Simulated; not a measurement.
## Tc of Cd (P6_3/mmc) from its phonons

Aim: the phonon-mediated transition temperature of Cd (P6_3/mmc) at ambient pressure, over a range of μ*. The cell shown first is a relaxed one, from steps not shown here.

Calculated with an electronic-structure code; DFT PBE, scalar-relativistic, plane waves, PseudoDojo norm-conserving pseudopotentials, in the first sound run; inputs show where later runs differ.

## Step 1: The cell after earlier relaxation steps

It takes space group P6_3/mmc (No. 194, hexagonal). The conventional cell has a = 3.000 Å, b = 3.000 Å, c = 5.940 Å, α = 90.00°, β = 90.00°, γ = 120.00°. Nearest to Cd lie 6 Cd at 3.00 Å.

## Step 2: Electron–phonon run: PseudoDojo files

The run that gives the couplings also evaluates McMillan's and Allen and Dynes's formulas and, where asked, the Eliashberg equations, over a range of μ*.

input.yaml reads:

```yaml
crystal:
  lattice:
    - [3.0003887373, 0.0, 0.0]
    - [-1.5001943687, 2.5984128677, 0.0]
    - [0.0, 0.0, 5.9404086221]
  atoms:
    - { symbol: Cd, position: [0.3333333333, 0.6666666667, 0.25] }
    - { symbol: Cd, position: [0.6666666667, 0.3333333333, 0.75] }
kpoints:
  mp_grid: { grid: [12, 12, 6] }
hamiltonian:
  xc: pbe
  pseudopotentials: { kind: nc, accuracy: standard }
scf:
  occupations: { method: methfessel_paxton, width: 0.2 }
output:
  eigenvalues: true
phonons:
  method: dfpt
  qmesh: [6, 6, 2]
  temperatures: { t_max: 1000, t_step: 50 }
  qpath:
    path:
      - [[0.0, 0.0, 0.0], [0.5, 0.0, 0.0], [0.33333333, 0.33333333, 0.0], [0.0, 0.0, 0.0], [0.0, 0.0, 0.5], [0.5, 0.0, 0.5], [0.33333333, 0.33333333, 0.5], [0.0, 0.0, 0.5]]
      - [[0.5, 0.0, 0.5], [0.5, 0.0, 0.0]]
    npoints: 6
  electrical_resistivity:
    mesh: [24, 24, 8]
    temperatures: [20.0, 50.0, 80.0, 100.0, 150.0, 200.0, 273.0, 300.0, 400.0, 500.0, 600.0, 800.0]
  superconductivity: { mesh: [24, 24, 8], eliashberg_equations: false }
```

Started as:

```
> dft run input.yaml --threads 16 --pin off --max-ram 92160MiB --backend cuda --events-out ev --progress --plain --runs-dir out --max-vram 78GiB
```

Numbers of over 12 decimals in the logs are rounded to 6 here.

Output:

```text
Engine: dft, aarch64-unknown-linux-gnu
Pseudopotentials: kind: nc
Pseudopotential: Cd, nc, valence charge 20, recommended cutoff 1387.780699 eV (normal), Cd.nc.paw (PseudoDojo's, or run here from an input of PseudoDojo's; its table is named by hamiltonian.pseudopotentials.accuracy)
Functional definition: PBE
  parameter kappa = 0.804
  parameter beta = 0.066725
  exchange = pbe_x(kappa = kappa, mu = beta*pi^2/3)
  correlation = pbe_c(beta = beta)
[...]
Crystal: 2 atoms, lattice volume = 46.313 Å³
Basis set: ecut = 1387.780699 eV, 5455 PW (Γ), exchange–correlation on 80×80×160 points (8 copies of the dense FFT grid, shifted against one another)
Bands: 24, of which v1, the nominal top of the filled ones, is band 20 counted from 1 (19 counted from 0)
Symmetry: 24 space group operations
k-points: 76 of 864
Non-local potential: Cd, projectors of the file, l = 0: 2, l = 1: 2, l = 2: 2
Initial density: superposition of atomic densities (chi_scale 0.1, normalization cell)
Initial wavefunctions: pseudopotential atomic-orbital guess
[...]
Functional: x = pbe(κ = 0.804, μ = 0.219515), c = pbe(β = 0.066725)
SCF iter   1: F=—  HF=-9542.243990 eV  |F-HF|=—  |Δ(HF+E_count)|=         —  Δρ=2.55e-2  dr2=3.84e-1  ethr=3.10e-3  ⟨swp⟩=5.7  Hψ=7685  notcnv=0
preconditioner: auto → Resta (q_TF=auto, 2.662 Å⁻¹)  ε∞=5.5  [insulator: Δε(μ)=0.210 eV  Ē_g=12.582 eV  σ=0.200 eV  W_gap=0.64  n_scr=22 (ndim 8)  ℏωp=26.7 eV  f_vac=0.000  D(μ)=0.49/eV (n_scr^D=2)  ε∞_Penn≈5.5]
SCF iter   2: F=—  HF=-9542.163821 eV  |F-HF|=—  |Δ(HF+E_count)|=   8.02e-2  S|Δr|=    0.00e0  Δρ=1.36e-2  dr2=7.94e-2  ethr=9.60e-4  ⟨swp⟩=2.2  Hψ=3736  notcnv=0
[...]
SCF iter   9: F=-9542.155484 eV  HF=-9542.155484 eV  |F-HF|=0.00e0  |Δ(HF+E_count)|=  1.02e-10  S|Δr|=    0.00e0  Δρ=8.23e-8  dr2=1.77e-12  ethr=1.00e-12  ⟨swp⟩=9.3  Hψ=15771  notcnv=0
SCF 1 converged in 9 iterations: F = -9542.155484 eV  dr2 = 1.77e-12
[...]
NSCF: frozen V_eff on 76 k-points, pencils in batches of 32, up to order 96
[...]
NSCF: frozen V_eff on 76 k-points
[...]
DFPT response loops at q = (0, 0, 0) (fractional): preconditioner auto → Kerker (q_TF=auto, 2.662 Å⁻¹) (partly filled bands, converged f_vac=0.000); β = 1.00, the filter's whole step (`scf.mixing.beta` (0.50) is not read by the response loops under this deck's `scf.mixing.preconditioner`; to damp them name `kerker` or `kerker_dos`, under which they read `scf.mixing.beta`, and type it under 1.00, their step now; both keys bind the ground state too); Anderson in place of MSR1; while a model of the screening serves, it and β = 1 on shorter waves in the place of filter and β
[...]
NSCF: frozen V_eff on 76 k-points
[...]
DFPT response loops at q = (0, 0, -0.5) (fractional): mixed as the last ones told, above
[...]
DFPT response loops at q = (0, 0.166667, 0) (fractional): mixed as the last ones told, above
[...]
DFPT response loops at q = (0, 0.166667, -0.5) (fractional): mixed as the last ones told, above
[...]
DFPT response loops at q = (0, 0.333333, 0) (fractional): mixed as the last ones told, above
[...]
DFPT response loops at q = (0, 0.333333, -0.5) (fractional): mixed as the last ones told, above
[...]
DFPT response loops at q = (0, -0.5, 0) (fractional): mixed as the last ones told, above
[...]
DFPT response loops at q = (0, -0.5, -0.5) (fractional): mixed as the last ones told, above
[...]
DFPT response loops at q = (0.166667, 0.166667, 0) (fractional): mixed as the last ones told, above
[...]
DFPT response loops at q = (0.166667, 0.166667, -0.5) (fractional): mixed as the last ones told, above
[...]
DFPT response loops at q = (0.166667, 0.333333, 0) (fractional): mixed as the last ones told, above
[...]
DFPT response loops at q = (0.166667, 0.333333, -0.5) (fractional): mixed as the last ones told, above
[...]
DFPT response loops at q = (0.333333, 0.333333, 0) (fractional): mixed as the last ones told, above
[...]
DFPT response loops at q = (0.333333, 0.333333, -0.5) (fractional): mixed as the last ones told, above
[...]
SCF 2 converged in 9 iterations: F = -9542.155484 eV  dr2 = 1.75e-12
[...]
SCF converged after 9 iterations
[...]
Hall coefficient in a weak field at 50 K (a third of the trace): 1.139e-10 m³/C (as a tensor it moves by 18.9 % between the two finest meshes); by each state's relaxation time: 1.353e-10 m³/C; by a constant relaxation time: -2.992e-11 m³/C
  mean free path at 80 K (of a tensor a third of its trace): 25.9 nm by what each carries, 23.2 by the Fermi surface alone
  Hall coefficient in a weak field at 80 K (a third of the trace): 1.052e-10 m³/C (as a tensor it moves by 17.6 % between the two finest meshes); by each state's relaxation time: 1.256e-10 m³/C; by a constant relaxation time: -2.950e-11 m³/C
  mean free path at 100 K (of a tensor a third of its trace): 20.4 nm by what each carries, 18.3 by the Fermi surface alone
  Hall coefficient in a weak field at 100 K (a third of the trace): 1.028e-10 m³/C (as a tensor it moves by 16.5 % between the two finest meshes); by each state's relaxation time: 1.229e-10 m³/C; by a constant relaxation time: -2.915e-11 m³/C
  mean free path at 150 K (of a tensor a third of its trace): 13.3 nm by what each carries, 12.0 by the Fermi surface alone
  Hall coefficient in a weak field at 150 K (a third of the trace): 1.007e-10 m³/C (as a tensor it moves by 13.4 % between the two finest meshes); by each state's relaxation time: 1.204e-10 m³/C; by a constant relaxation time: -2.829e-11 m³/C
  mean free path at 200 K (of a tensor a third of its trace): 9.93 nm by what each carries, 8.92 by the Fermi surface alone
  Hall coefficient in a weak field at 200 K (a third of the trace): 1.002e-10 m³/C (as a tensor it moves by 10.7 % between the two finest meshes); by each state's relaxation time: 1.198e-10 m³/C; by a constant relaxation time: -2.774e-11 m³/C
  mean free path at 273 K (of a tensor a third of its trace): 7.23 nm by what each carries, 6.49 by the Fermi surface alone
  Hall coefficient in a weak field at 273 K (a third of the trace): 1.004e-10 m³/C (as a tensor it moves by 7.8 % between the two finest meshes); by each state's relaxation time: 1.197e-10 m³/C; by a constant relaxation time: -2.746e-11 m³/C
  mean free path at 300 K (of a tensor a third of its trace): 6.57 nm by what each carries, 5.89 by the Fermi surface alone
  Hall coefficient in a weak field at 300 K (a third of the trace): 1.006e-10 m³/C (as a tensor it moves by 7.0 % between the two finest meshes); by each state's relaxation time: 1.198e-10 m³/C; by a constant relaxation time: -2.745e-11 m³/C
  mean free path at 400 K (of a tensor a third of its trace): 4.90 nm by what each carries, 4.39 by the Fermi surface alone
  Hall coefficient in a weak field at 400 K (a third of the trace): 1.013e-10 m³/C (as a tensor it moves by 5.1 % between the two finest meshes); by each state's relaxation time: 1.202e-10 m³/C; by a constant relaxation time: -2.759e-11 m³/C
  mean free path at 500 K (of a tensor a third of its trace): 3.89 nm by what each carries, 3.48 by the Fermi surface alone
  Hall coefficient in a weak field at 500 K (a third of the trace): 1.022e-10 m³/C (as a tensor it moves by 4.3 % between the two finest meshes); by each state's relaxation time: 1.207e-10 m³/C; by a constant relaxation time: -2.784e-11 m³/C
  mean free path at 600 K (of a tensor a third of its trace): 3.23 nm by what each carries, 2.89 by the Fermi surface alone
  Hall coefficient in a weak field at 600 K (a third of the trace): 1.029e-10 m³/C (as a tensor it moves by 4.1 % between the two finest meshes); by each state's relaxation time: 1.210e-10 m³/C; by a constant relaxation time: -2.815e-11 m³/C
  mean free path at 800 K (of a tensor a third of its trace): 2.40 nm by what each carries, 2.14 by the Fermi surface alone
  Hall coefficient in a weak field at 800 K (a third of the trace): 1.037e-10 m³/C (as a tensor it moves by 4.7 % between the two finest meshes); by each state's relaxation time: 1.211e-10 m³/C; by a constant relaxation time: -2.890e-11 m³/C
  the resistivity times a path that all electrons share, by the Fermi surface of the deck's mesh alone (a third of the trace): 1.214e-15 Ω·m²
  not converged in the mesh (λ_tr; the resistivity at 20 K by 18.67 %; the resistivity at 50 K by 17.17 %; the resistivity at 80 K by 16.97 %; the resistivity at 100 K by 17.20 %; the resistivity at 150 K by 18.65 %; the resistivity at 200 K by 20.48 %; the resistivity at 273 K by 22.65 %; the resistivity at 300 K by 23.23 %; the resistivity at 400 K by 24.36 %; the resistivity at 500 K by 24.57 %; the resistivity at [...]
  vibrations of 72 cells: unjudged by the run; compare a larger repeat
  the changes of the potential over all sites missed a rigid shift's by 0.00 % (the site terms' by 0.00 %)
  at the force constants' own smearing the fine mesh and the k-points of their solves give squared frequencies that differ by 63.7 % of the larger at the most, at (0.3333, 0.3333, -0.5)
--- Superconductivity: potentials and phonons of a 6×6×2 supercell ---
  pairing by harmonic phonons, in the closed forms alone; spin fluctuations are left out, and so is spin–orbit coupling
           mesh         λ    ħω_log (meV)  μ* declared at (meV)
        24×24×8    1.1793           3.098                5.169
        12×12×4    1.1866           2.842                4.800
  λ by the species' shares of the modes' patterns: Cd 1.1793
  transition temperature on the deck's mesh (K), isotropic and anisotropic, restricted to the Fermi surface (FSR) and over the full bandwidth (FBW), and the last with the density of states resolved in a narrower window:
        μ*   McMillan   Allen–Dynes      iso. FSR      iso. FBW    aniso. FSR    aniso. FBW  narrow window
      0.08      3.395         3.782             -             -             -             -              -
      0.10      3.149         3.472             -             -             -             -              -
      0.12      2.907         3.175             -             -             -             -              -
      0.13      2.786         3.031             -             -             -             -              -
      0.14      2.666         2.891             -             -             -             -              -
      0.16      2.430         2.617             -             -             -             -              -
      0.20      1.972         2.101             -             -             -             -              -
  not judged without the Eliashberg equations: between neighbouring meshes, the two finest first, λ moves by 0.62 %
  vibrations of 72 cells: unjudged by the run; compare a larger repeat
  the changes of the potential over all sites missed a rigid shift's by 0.00 % (the site terms' by 0.00 %)
  at the force constants' own smearing the fine mesh and the k-points of their solves give squared frequencies that differ by 63.7 % of the larger at the most, at (0.3333, 0.3333, -0.5)
```

Elapsed: 2.8 min, on 1 × NVIDIA GB200 with 16 threads of Arm Neoverse V2, shared host; peak memory 13 GiB.

This step gave:

```
volume per atom                                                                : 23.16 Å³/atom
metallic on mesh                                                               : yes
gap on the k-mesh                                                              : 0 eV
zero point energy                                                              : 0.02671 eV/cell
share of imaginary modes in the plain interpolation between solved wavevectors : 0
highest frequency, solved or plainly interpolated                              : 146.1 cm⁻¹
Debye temperature (second moment)                                              : 153 K
resistivity at 300 K                                                           : 21.82 μΩ cm, mean of the axes
coupling constant λ                                                            : 1.179
density of states at the Fermi level                                           : 0.261 states/eV a spin and cell
log mean phonon energy ħω_log                                                  : 3.098 meV
transport coupling constant λ_tr                                               : 0.9235, 0.9235, 1.68 (xx, yy, zz)
Drude plasma energy                                                            : 7.638, 7.638, 7.867 eV (xx, yy, zz)
resistivity times mean free path                                               : 11.89, 11.89, 12.63 × 10⁻¹⁶ Ω m² (xx, yy, zz)
second-moment phonon energy ħω₂                                                : 5.169 meV
coupling λ by branch                                                           : 0.669, 0.338, 0.0401, 0.0405, 0.0442, 0.0472 (branches by rank of frequency)
```

Transition temperatures:

```csv
μ*,McMillan Tc (K),Allen–Dynes Tc (K)
0.08,3.39,3.78
0.1,3.15,3.47
0.12,2.91,3.18
0.13,2.79,3.03
0.14,2.67,2.89
0.16,2.43,2.62
0.2,1.97,2.1
```

## Step 3: Electron–phonon run: finite displacements

Finite displacements in a supercell are the other road to force constants and couplings; here with the base functional.

This step: DFT PBE, scalar-relativistic, plane waves, PAW; PAW set soft_1.

Edit input.yaml of step 2 so:

```diff
@@ -2,5 +2,5 @@
   lattice:
-    - [3.0003887373, 0.0, 0.0]
-    - [-1.5001943687, 2.5984128677, 0.0]
-    - [0.0, 0.0, 5.9404086221]
+    - [2.9982171966, 0.0, 0.0]
+    - [-1.4991085983, 2.5965322583, 0.0]
+    - [0.0, 0.0, 5.9340501968]
   atoms:
@@ -12,3 +12,3 @@
   xc: pbe
-  pseudopotentials: { kind: nc, accuracy: standard }
+  pseudopotentials: { kind: paw, paw: { folder: soft_1 } }
 scf:
@@ -18,4 +18,4 @@
 phonons:
-  method: dfpt
-  qmesh: [6, 6, 2]
+  method: fd
+  supercell: [6, 6, 2]
   temperatures: { t_max: 1000, t_step: 50 }
```

Output:

```text
[...]
Crystal: 144 atoms, lattice volume = 3326.140 Å³
Basis set: ecut = 420 eV, 64881 PW (Γ), exchange–correlation on 250×250×160 points (8 copies of the dense FFT grid, shifted against one another)
Bands: 1728, of which v1, the nominal top of the filled ones, is band 1440 counted from 1 (1439 counted from 0)
Symmetry: 1728 space group operations
k-points: 4 of 12
[...]
SCF iter   1: F=—  HF=-1188652.421626 eV  |F-HF|=—  |Δ(HF+E_count)|=         —  Δρ=3.71e-8  dr2=3.78e-11  ethr=1.00e-12  ⟨swp⟩=3.0  Hψ=17172  notcnv=0  defer=17
[...]
SCF iter   2: F=-1188652.421626 eV  HF=-1188652.421626 eV  |F-HF|=2.10e-9  |Δ(HF+E_count)|=    0.00e0  S|Δr|=    0.00e0  Δρ=2.33e-8  dr2=1.58e-11  ethr=1.00e-12  ⟨swp⟩=5.8  Hψ=16196  notcnv=0
SCF 1 converged in 2 iterations: F = -1188652.421626 eV  dr2 = 1.58e-11
[...]
Symmetry: 1 space group operations
k-points: 8 of 12 (time reversal used)
[...]
iter 1 solved again at ethr=2.30e-9 eV; its pass at ethr=3.10e-3 eV (dr2=6.61e-5 eV) is discarded
[...]
SCF iter   2: F=—  HF=-1188652.421617 eV  |F-HF|=—  |Δ(HF+E_count)|=   1.27e-3  S|Δr|=    0.00e0  Δρ=4.41e-6  dr2=3.99e-7  ethr=3.93e-11  ⟨swp⟩=2.0  Hψ=23429  notcnv=0  defer=12
[...]
SCF iter   9: F=-1188652.421617 eV  HF=-1188652.421617 eV  |F-HF|=2.33e-10  |Δ(HF+E_count)|=  4.66e-10  S|Δr|=    0.00e0  Δρ=5.84e-9  dr2=1.28e-12  ethr=1.00e-12  ⟨swp⟩=4.0  Hψ=40432  notcnv=0
SCF 2 converged in 9 iterations: F = -1188652.421617 eV  dr2 = 1.28e-12
[...]
Crystal: 2 atoms, lattice volume = 46.196 Å³
Basis set: ecut = 420 eV, 859 PW (Γ), exchange–correlation on 48×48×80 points (8 copies of the dense FFT grid, shifted against one another)
Bands: 24, of which v1, the nominal top of the filled ones, is band 20 counted from 1 (19 counted from 0)
[...]
SCF iter   1: F=—  HF=-16509.158138 eV  |F-HF|=—  |Δ(HF+E_count)|=         —  Δρ=2.69e-2  dr2=4.10e-1  ethr=3.10e-3  ⟨swp⟩=4.4  Hψ=6597  notcnv=0
[...]
SCF iter   2: F=—  HF=-16509.074443 eV  |F-HF|=—  |Δ(HF+E_count)|=   8.37e-2  S|Δr|=    0.00e0  Δρ=1.29e-2  dr2=8.62e-2  ethr=1.02e-3  ⟨swp⟩=2.3  Hψ=3321  notcnv=0
[...]
SCF iter   4: F=—  HF=-16509.060787 eV  |F-HF|=—  |Δ(HF+E_count)|=   1.13e-4  S|Δr|=    0.00e0  Δρ=1.28e-3  dr2=4.24e-4  ethr=2.78e-5  ⟨swp⟩=2.0  Hψ=2584  notcnv=0
[...]
SCF 3 converged in 9 iterations: F = -16509.061411 eV  dr2 = 4.06e-12
[...]
SCF converged after 2 iterations
[...]
not converged in the mesh (λ; λ_tr; the resistivity at 20 K by 21.41 %; the resistivity at 50 K by 19.66 %; the resistivity at 80 K by 19.31 %; the resistivity at 100 K by 19.39 %; the resistivity at 150 K by 20.41 %; the resistivity at 200 K by 21.99 %; the resistivity at 273 K by 24.13 %; the resistivity at 300 K by 24.76 %; the resistivity at 400 K by 26.21 %; the resistivity at 500 K by 26.70 %; the resistivity [...]
  vibrations of 72 cells: unjudged by the run; compare a larger repeat
[...]
--- Superconductivity: potentials and phonons of a 6×6×2 supercell ---
[...]
mesh         λ    ħω_log (meV)  μ* declared at (meV)
        24×24×8    1.2531           2.916                5.014
        12×12×4    1.2832           2.648                4.623
  λ by the species' shares of the modes' patterns: Cd 1.2531
[...]
0.08      3.422         3.855             -             -             -             -              -
      0.10      3.191         3.554             -             -             -             -              -
      0.12      2.962         3.266             -             -             -             -              -
      0.13      2.848         3.127             -             -             -             -              -
      0.14      2.735         2.990             -             -             -             -              -
      0.16      2.511         2.725             -             -             -             -              -
      0.20      2.073         2.223             -             -             -             -              -
[...]
vibrations of 72 cells: unjudged by the run; compare a larger repeat
[...]
```

Elapsed: 2 min, on 1 × NVIDIA GB200 with 16 threads; peak memory 14 GiB; 13 min of CPU time.

This step gave:

- volume per atom: 23.10 Å³/atom
- zero point energy: 0.02682 eV/cell
- highest frequency, solved or plainly interpolated: 146.6 cm⁻¹
- Debye temperature (second moment): 154 K
- resistivity at 300 K: 23.23 μΩ cm, mean of the axes
- coupling constant λ: 1.253
- density of states at the Fermi level: 0.26 states/eV a spin and cell
- log mean phonon energy ħω_log: 2.916 meV
- transport coupling constant λ_tr: 0.9902, 0.9902, 1.81 (xx, yy, zz)
- Drude plasma energy: 7.633, 7.633, 7.88 eV (xx, yy, zz)
- resistivity times mean free path: 11.91, 11.91, 12.61 × 10⁻¹⁶ Ω m² (xx, yy, zz)
- second-moment phonon energy ħω₂: 5.014 meV
- coupling λ by branch: 0.735, 0.347, 0.0408, 0.0394, 0.0438, 0.0469 (branches by rank of frequency)

Transition temperatures:

```csv
μ*,McMillan Tc (K),Allen–Dynes Tc (K)
0.08,3.42,3.86
0.1,3.19,3.55
0.12,2.96,3.27
0.13,2.85,3.13
0.14,2.74,2.99
0.16,2.51,2.73
0.2,2.07,2.22
```

(Continued in part 2 of 2.)

[Logs are printed without paths, hosts, clocks, repeated set-up lines and the standing remarks that a program may print on its own settings, such as how far it seeks lower states.]

[Hosts, paths, dates, database ids (printed as entryN), source tags and the programs' standing remarks are cut or masked in the printed files.]
